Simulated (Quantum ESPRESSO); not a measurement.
Two runs for the N K edge of atom 1 in Li2HN (Imm2). Run A: Quantum ESPRESSO XSpectra, PBEsol, full core hole (charged cell), 16-atom cell with 5.0 Å between holes, 5×5×5 k points, dipole transitions, Lorentzian half width 0.4 eV. Run B differs in one choice.

Energy from the lowest empty level; intensity scaled to a mean of 1 over the first 20 eV:

```csv
E (eV),A,B
-2.0,0.06,0.05
-1.0,0.10,0.09
0.0,0.24,0.21
1.0,0.92,0.72
2.0,1.18,1.48
3.0,1.02,0.87
4.0,1.31,1.22
5.0,1.83,1.46
6.0,1.56,2.06
7.0,1.83,1.27
8.0,1.26,1.51
9.0,0.83,0.95
10.0,0.57,0.58
11.0,0.44,0.42
12.0,0.48,0.50
13.0,0.39,0.39
14.0,0.62,0.73
15.0,1.11,1.01
16.0,1.00,1.04
17.0,1.12,1.48
18.0,1.10,1.12
19.0,0.69,0.63
20.0,0.62,0.58
21.0,0.47,0.41
22.0,0.59,0.49
23.0,0.63,0.59
24.0,0.66,0.64
25.0,0.51,0.53
26.0,0.52,0.51
27.0,0.46,0.46
28.0,0.39,0.40
29.0,0.39,0.36
30.0,0.40,0.39
31.0,0.43,0.41
32.0,0.46,0.40
```

Q: What was changed?
a) the volume of the cell
b) the radius of the reconstruction
c) the size of the supercell
d) the broadening

(c): run B changes the supercell atoms from 16 to 4, and the k mesh follows the cell. The scaled spectrum changes by 20 % r.m.s. The highest intensity below 16 eV goes from 6.7 eV (1.96) to 6.3 eV (2.40). Other settings could leave a like mark; this is the one that was changed.

Measured cost of this study's runs, whether or not they are used above (PBEsol, Li2HN, cutoff 50 Ry), all on 4 MPI ranks of Intel Xeon 6975P-C (Granite Rapids), shared host:

| program | run | atoms | k-mesh | core hole | wall time |
| --- | --- | --- | --- | --- | --- |
| Quantum ESPRESSO's pw.x | SCF | 4 | 11×11×11 | – | 7.9 s |
| Quantum ESPRESSO's pw.x | SCF | 16 | 4×4×4 | FCH | 15 s |
| Quantum ESPRESSO's xspectra.x | absorption spectrum | 16 | 5×5×5 | FCH | 2.2 min |
| Quantum ESPRESSO's pw.x | SCF (altered settings) | 4 | 7×7×7 | FCH | 3.9 s |
| Quantum ESPRESSO's xspectra.x | absorption spectrum (altered settings) | 4 | 8×8×8 | FCH | 35 s |

Each time is that of one step. Some steps read the files of earlier runs, which need not all be listed here.

[Banner, clock and machine lines of the logs are left out without a mark of their own.]

[Logs are printed without paths, hosts, clocks, repeated set-up lines and the standing remarks that a program may print on its own settings, such as how far it seeks lower states.]

[Hosts, paths, dates, database ids (printed as entryN), source tags and the programs' standing remarks are cut or masked in the printed files.]

[Lists of maxima count a maximum above −3 eV only where it reaches 4 % of the highest in the window and stands out from its surroundings by 2 % of it (1.5 % where it reaches 55 %); shoulders and weaker maxima are passed over, and of the rest the first, up to two pre-edge ones and the few strongest are named.]

[This study's Quantum ESPRESSO runs used version 7.5.]
